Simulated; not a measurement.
# Na2MoO4 (Fd-3m): Mo_i (8-fold void), q = +4, part 2 of 2

How does the lattice of Na2MoO4 (Fd-3m) respond to Mo_i (8-fold void) at charge +4, and which states lie at the filling edge? The model is a cell of 56 host atoms with 1 Mo put in.

Plane-wave PAW DFT, PBEsol; relaxation and single points of a defect supercell at fixed charge in a uniform background.

So far: The starting structure; Relaxation, PBEsol.

## Step 3: Single point

Level of this step: plane-wave PAW DFT, PBEsol; single point of a charged defect supercell on the structure relaxed with PBEsol.

The relaxed structure is kept and the sampling changed to a 2×2×2 shifted mesh. This run also reports how far each state near the gap is spread, and the spin density at the nuclei.

The sampling is now a 2×2×2 shifted mesh.

File qp4_M2.point/input.yaml:

```yaml
crystal:
  checkpoint: "../qp4_M2.relax.run"
  host: checkpoint
total_charge: 4
basis:
  ecutwfc: 420
  xc_grid: 2
hamiltonian:
  xc: pbesol
kpoints:
  mp_grid: { grid: [2, 2, 2], shift: [0.5, 0.5, 0.5] }
magnetization:
  spin_polarized: true
  initial_magnetization: 2
  spin_locking: { lock_magnetization: hard }
scf:
  occupations: { method: fermi_dirac, width: 0.01 }
  max_iter: 100
output:
  forces: true
  eigenvalues: true
  charged_corrections:
    epsilon: 2.94
    static_epsilon: 6.43
    defect_position: [0.0, 1.0, 0.0]
  eigenstates: { localisation: true }
  populations: true
  efg: {}
  band_densities: [{ bands: [v1, v1] }, { bands: [c1, c1] }]
  write_density: true
  write_potential: true
  volumetric_format: npy
  elf: true
checkpoint:
  read: "../qp4_M2.relax.run"
  write: "../qp4_M2.point.run"
  compress: false
  write_wavefunctions: false
  write_every: 100000
```

Run with:

```sh
dft run input.yaml --threads 4 --pin off --max-ram 7536MiB --backend cpu --events-out ev --progress --plain --runs-dir out
```

Numbers of over 12 decimals in the logs are rounded to 6 here.

What it wrote:

```text
[...]
crystal.checkpoint: the structure is that of <dir>, a `relax` run, at its step 7: its result, under pbesol at a charge of 4 e; 57 atoms read, 0 with a starting moment; crystal.structure_sha256 for this input is
Mo: output.efg is read without spin–orbit coupling, which moves field gradients at and beside such atoms by some per cent and up to a factor of two; PAW files take it under magnetization.noncollinear and magnetization.spin_orbit
[...]
Crystal: 57 atoms, lattice volume = 750.032 Å³
Basis set: ecut = 420 eV, 14771 PW (Γ), exchange–correlation on 128×128×128 points (8 copies of the dense FFT grid, shifted against one another)
Bands: 287, of which v1, the nominal top of the filled ones, is band 229 counted from 1 (228 counted from 0)
Symmetry: 1 space group operations
[...]
k-points: 4 of 8 (time reversal used)
[...]
Stability of the state it starts from, as read at its close in the collinear treatment: not read negative (Ritz values of 1 − χ₀K, real part plus size of imaginary part, from 1.0 to 1.2, by its mixing steps under no symmetry); [...]
Starting moments: Σ|m| = 2 μB on 57 of 57 sites; this step starts from the density that it was given
[...]
iter 1 solved again at ethr=1.04e-7 eV; its pass at ethr=3.10e-3 eV (dr2=4.76e-4 eV) is discarded
[...]
SCF iter   6: F=-85695.491194 eV  HF=-85695.491194 eV  |F-HF|=1.46e-10  |Δ(HF+E_count)|=   1.03e-8  Δρ=7.48e-7 (↑7.48e-7 ↓5.88e-7)  dr2=1.04e-8  dr2_m=8.89e-10  M=2.000 μB ∫|m|=2.064 μB  ethr=2.18e-11  ⟨swp⟩=5.0  Hψ=11350  notcnv=0
SCF 1 converged in 6 iterations: F = -85695.491194 eV  dr2 = 1.04e-8
[...]
SCF converged after 6 iterations
[...]
Magnetization: 2.0000 μB (230.0000 up, 228.0000 down)
Absolute magnetization: 2.0696 μB (∫|ρ↑−ρ↓|, with the PAW one-centre terms)
[...]
Per-site moments (μB) at R_I (Å): [(0.000163043, 0.883452436989), (0.00011835, 0.964316), (0.000117199, 0.964183), [... 54 left out ...]
Free energy (F): -85695.491194 eV
[...]
Internal energy: -85695.491194 eV  (E = F + TS)
E sigma→0 (E₀):  -85695.491194 eV
Fermi energy:    7.209845 (↑ 7.297355, ↓ 6.225151) eV
[...]
--- Forces (eV/Å), atoms counted from 1 ---
  atom   1  Na     0.00198288     0.00014723    -0.00071416
  atom   2  Na     0.00181564    -0.00091297    -0.00005592
  [... 3 atoms left out ...]
  atom   6  Na     0.00126823     0.00271814     0.00056185
  [... 5 atoms left out ...]
  atom  12  Na     0.00254748     0.00037197     0.00019892
  [... 2 atoms left out ...]
  atom  15  Na    -0.00066642    -0.00121140    -0.00030353
  [... 8 atoms left out ...]
  atom  24  Mo     0.00608149     0.00564509     0.01110134
  [... 3 atoms left out ...]
  atom  28  O     -0.00335735    -0.00433835    -0.00461984
  [... 12 atoms left out ...]
  atom  41  O     -0.00184051    -0.00112655    -0.00176643
  [... 4 atoms left out ...]
  atom  46  O     -0.00347394     0.00064358    -0.00126004
  [... 8 atoms left out ...]
  atom  55  O     -0.00555074     0.00392596     0.00420362
  [... 1 atom left out ...]
  atom  57  Mo     0.01094782    -0.00044582     0.00153169
  max |Σ_I F_I| component: 1.95e-4 eV/Å
--- PAW observables at the nuclei: V_zz in 10²¹ V/m², potentials from the cell's mean, atoms counted from 1 ---
  atom   1  Na V_zz =    +3.471231   η = 0.0044   by run symmetry: allowed
            electrostatic potential = -979.117770 V   contact ρ = 5876.787152 e/Å³   contact ρ_s (e/Å³): all electrons +0.002829, valence +0.002825
  [... 8 lines on atoms farther from the defect left out ...]
  atom   6  Na V_zz =    +3.488877   η = 0.0039   by run symmetry: allowed
[...]
atom  12  Na V_zz =    +3.472005   η = 0.0032   by run symmetry: allowed
[...]
atom  15  Na V_zz =    +3.474366   η = 0.0041   by run symmetry: allowed
[...]
atom  24  Mo V_zz =    +2.331721   η = 0.0153   by run symmetry: allowed
[...]
atom  28  O  V_zz =    +6.125679   η = 0.0014   by run symmetry: allowed
[...]
atom  41  O  V_zz =    +6.125213   η = 0.0010   by run symmetry: allowed
[...]
atom  46  O  V_zz =    +6.130207   η = 0.0017   by run symmetry: allowed
[...]
atom  55  O  V_zz =    +6.141092   η = 0.0004   by run symmetry: allowed
[...]
atom  57  Mo V_zz =    -0.029101   η = 0.7646   by run symmetry: allowed
[...]
--- Charged-cell corrections in eV (Makov–Payne, q = +4.000 e, ε = 2.940 of the electrons, 6.430 with the ions) ---
[...]
E_corr1          = +12.236000  (monopole, q²α_M/2εL)
  F Makov-Payne    = n/a  (the rows are of the electrons' constant alone; dft place-levels tells what screens the charge)
[...]
--- Band table (eV; the first three rows and the last of 8) ---
[...]
[... further k-points left out ...]
--- Löwdin populations: 57 sites ---
  site symbol       q [e]    m [muB]
     0     Na      8.2505     0.0002
     1     Na      8.2372     0.0002
  [... 3 atoms left out ...]
     5     Na      8.2506     0.0002
  [... 5 atoms left out ...]
    11     Na      8.2506     0.0002
  [... 2 atoms left out ...]
    14     Na      8.2506     0.0002
  [... 8 atoms left out ...]
    23     Mo     12.3617     0.0550
  [... 3 atoms left out ...]
    27      O      6.5920     0.0612
  [... 12 atoms left out ...]
    40      O      6.5917     0.0612
  [... 4 atoms left out ...]
    45      O      6.5919     0.0613
  [... 8 atoms left out ...]
    54      O      6.5926     0.0616
  [... 1 atom left out ...]
    56     Mo     12.6763     1.2626
  spilling = 0.004442 (of n_electrons = 458.000000)
--- Band densities, each state counted as filled ---
  window                                       electrons  max residual (eV)  cut levels
  bands: [v1, v1]                    1.000000 + 1.000000             6.9e-5           8
  bands: [c1, c1]                    1.000000 + 1.000000             6.9e-5           8
```

It took 2.4 min on 4 threads of Arm Neoverse V1, shared host; peak memory 4.2 GiB; 9 min of CPU time.

Reading the cycles: dr2 is the Hartree energy of the density residual (eV), the measure of convergence; HF is the Harris–Foulkes estimate of the energy, which meets the free energy F at convergence.

Under PBEsol at a 2×2×2 shifted mesh the largest force component on this structure is 0.01 eV/Å.

From eigenstates.tsv, first k-point; energies on the run's zero. The participation number counts the atoms that a state is spread over, of 57; bands count from 0.

```csv
spin,band,energy (eV),occupation,participation,largest share on,share
down,222,4.739,1.00,16.1,O49,0.15
down,223,4.739,1.00,16.1,O49,0.15
down,224,4.756,1.00,14.9,O50,0.10
down,225,4.788,1.00,12.6,O49,0.19
down,226,4.788,1.00,12.7,O49,0.19
down,227,4.829,1.00,13.9,O30,0.11
down,228,7.628,0.00,5.2,Mo57,0.41
down,229,7.628,0.00,5.2,Mo57,0.41
down,230,8.086,0.00,8.1,Mo57,0.30
down,231,8.097,0.00,8.1,Mo57,0.31
down,232,8.098,0.00,8.1,Mo57,0.31
up,224,4.754,1.00,14.8,O50,0.10
up,225,4.786,1.00,11.9,O49,0.20
up,226,4.786,1.00,11.9,O49,0.20
up,227,4.828,1.00,13.8,O30,0.11
up,228,6.792,1.00,4.0,Mo57,0.47
up,229,6.792,1.00,4.0,Mo57,0.47
up,230,7.801,0.00,6.6,Mo57,0.35
up,231,7.811,0.00,6.6,Mo57,0.36
up,232,7.811,0.00,6.6,Mo57,0.36
up,233,8.832,0.00,9.1,Mo24,0.23
up,234,8.833,0.00,9.2,Mo24,0.23
```

Under PBEsol at the first k-point of a 2×2×2 shifted mesh, the highest filled state is spin up, spread over 4 of 57 atoms, and the lowest empty one, 0.84 eV above it, is spin down, spread over 5 of 57 atoms.

Valence electrons by atom (Löwdin), nearest atoms first, with the excess over far atoms of the same element, which can also hold differences between inequivalent host sites (the log counts sites from 0):

```csv
atom,distance from the centre (Å),electrons,excess
Mo57,0.01,12.676,0.317
O28,1.87,6.592,-0.020
O55,1.87,6.593,-0.020
O41,1.87,6.592,-0.021
O46,1.88,6.592,-0.020
Na15,2.64,8.251,0.013
Na12,2.65,8.251,0.013
Na6,2.65,8.251,0.013
```

The largest moments in the atoms' spheres: Mo57 0.72, O55 0.05, O46 0.05, O28 0.05, O41 0.05, Mo23 0.02 μB.

Isotropic hyperfine couplings from the contact spin densities (Fermi contact term with core polarisation, no dipolar part), the largest:

```csv
atom,isotope,distance from the centre (Å),contact spin density (e/Å³),A (MHz)
Mo57,95Mo,0.01,-2.67,58.0
Mo23,95Mo,3.80,-0.255,5.5
Mo24,95Mo,3.80,-0.255,5.5
Mo22,95Mo,3.81,-0.255,5.5
Mo21,95Mo,3.81,-0.255,5.5
O28,17O,1.87,-0.0860,3.9
O46,17O,1.88,-0.0859,3.9
O55,17O,1.87,-0.0859,3.9
O41,17O,1.87,-0.0859,3.9
Na6,23Na,2.65,0.00295,0.3
```

Spin density in the ac plane at fractional y = 0.000, through the centre, with atoms of Mo within 0.45 Å of it.

Ten even steps from '0' (0.00 e/Å³) to '9' (0.58 e/Å³), each cell a mean:
```
6651000000000000000000265
9310000000000000000000016
3100000000000000000000002
0000000000000000000000000
0000000000000000000000000
0000000000000000000000000
0000000000000000000000000
0000000000000000000000000
0000000000000000000000000
0000000000000000000000000
0000000000000000000000000
0000000000000000000000000
0000000000000000000000000
0000000000000000000000000
0000000000000000000000000
0000000000000000000000000
0000000000000000000000000
0000000000000000000000000
0000000000000000000000000
0000000000000000000000000
1000000000000000000000001
7200000000000000000000014
9420000000000000000000136
5872000000000000000000496
```
Columns run along a (9.1 Å), rows up along c (9.1 Å). Atoms in or near the plane, at fractional coordinates: Mo at (0.00, 0.50), Mo at (0.50, 0.00), Mo at (0.00, 0.00).

Valence density in the ac plane at fractional y = 0.000, through the centre, with atoms of Mo within 0.45 Å of it. It is the smooth field of the valence electrons, not physical close to the nuclei.

Ten steps, logarithmic in the rise over the least value, from '_' (0.0 e/Å³) to '@' (6.5 e/Å³), each cell a mean:
```
@@@@**--::..__..::--**@@@@@@%%++::..____..::++%%@@
%%##++--::..__..::--++**%%##**==--..____..::==++##
++==----::..__..::----========----........::----==
::::::::::..__....::--::::::::::::..____..::::::::
..........______....................____..........
__________________..__________..__________________
__......________....__________......______......__
..::::::....__........______........____....::::..
--------::..__....::..______....::........::------
**++==--::..__........______........__..::--====**
@@%%**--::..____________________________..::==##@@
@@@@##--::..____________________________..::++%%@@
@@@@**--::..____________________________..::==##@@
%%##++--::..____......________....______..--==++##
====----::..__........______..............----====
::::::::::..__........______..........__..::::::::
..........____........________......______........
__________________..____________..________________
____......______........____......________......__
....::::....____..::::::....::::::..____....::::..
--------::..__..::--------------::..__....::------
##++==--::..__..::--==++****++==--....__..::--==**
@@%%**--::..__..::--++%%@@@@##==::..____..::==##@@
@@@@##==::______..--**@@@@@@%%++::..____..::++%%@@
```
Columns run along a (9.1 Å), rows up along c (9.1 Å). Atoms in or near the plane, at fractional coordinates: Mo at (0.00, 0.50), Mo at (0.50, 0.00), Mo at (0.00, 0.00).

ELF in the ac plane at fractional y = 0.000, through the centre, with atoms of Mo within 0.45 Å of it. It is the smooth field of the valence electrons, not physical close to the nuclei.

Ten even steps from '_' (0.01) to '@' (0.76), each cell a mean:
```
##@@**--..______....==@@%%@@##::....____..::==%%@@
@@**::----..__..====--++%%##==--==--____::--::--%%
++----++==..__..++**++::::::--****--____::++++::--
::::==++--..__..--**++--....==**++::____::==++--::
__....::..______..::::..__..::::..________..::..__
__________________________________________________
____....____________________________________..____
..::====::______....____________....____..--==--..
..::++##++..____..______________....____::****==..
++----++++..____________________________--**++--==
@@%%==::::..____________________________..--::++@@
++@@++....________________________________..::%%##
##@@++::..______________________________..::::##@@
%%++--====..____________________________::==----##
::::==**++..____________________________--****--::
..::++**==______....____________....____::++**==..
__..::::..______..______________....______..::::..
__________________________________________________
______..____________..______....__________________
....--==::______::====::....--==--..____..--==::..
--::==**==..__..++**++--....==****--____::++++--::
%%==::====..__..++++----++==--==++--____::==--::**
@@%%==::::______::::--%%@@@@**::--::____..::--**@@
++@@%%--..______....++@@++##%%--..________::++@@%%
```
Columns run along a (9.1 Å), rows up along c (9.1 Å). Atoms in or near the plane, at fractional coordinates: Mo at (0.00, 0.50), Mo at (0.50, 0.00), Mo at (0.00, 0.00).

## Step 4: What came out

```json
{"charge": "+4", "total moment": "2.00 μB, locked in the input", "energy gained in the first finished relaxation of this state as set up": "13.37 eV, from the start as set up", "largest displacement from the places given at the start": "0.68 Å", "neighbours of Mo57": "O 1.87, O 1.87, O 1.87, O 1.87, Na 2.65, Na 2.65, Na 2.65, Na 2.65 Å", "highest filled state at the first k-point": "spin up, spread over 4 of 57 atoms", "lowest empty state at the first k-point": "0.84 eV above it, spin down, spread over 5 of 57 atoms", "largest contact hyperfine coupling": "58 MHz (95Mo, Mo57)"}
```

At charge +4 the cell relaxes by 13.37 eV from its start (a figure that depends in part on that start) in its first finished relaxation; after the last one (PBEsol) atoms stand up to 0.68 Å from the places given at the start; at the first k-point the highest filled state is spread over 4 of 57 atoms and the lowest empty one lies 0.84 eV above it. The energy fell by 13.367 eV from the randomly displaced start; against the sites as typed, Na6 ends farthest off, by 0.68 Å, once the mean shift is taken out. Atoms in the farther half of the cell moved by 0.10 Å (median): the host may distort by itself, the coarse k-points may move its atoms, or the cell is too small for the defect's strain, so these moves and energies may not be those of an isolated defect. Keep in mind: PBEsol makes the gap too small and tends to spread out bound carriers.

[Logs are printed without paths, hosts, clocks, repeated set-up lines and the standing remarks that a program may print on its own settings, such as how far it seeks lower states.]

[Hosts, paths, dates, database ids (printed as entryN), source tags and the programs' standing remarks are cut or masked in the printed files.]

[A defect's name tells the site on which it was built; relaxed atoms can leave that site.]

[For some hosts the program warned that the k-mesh of the response run may be too coarse for force constants and the static dielectric constant; such warnings are not shown here.]
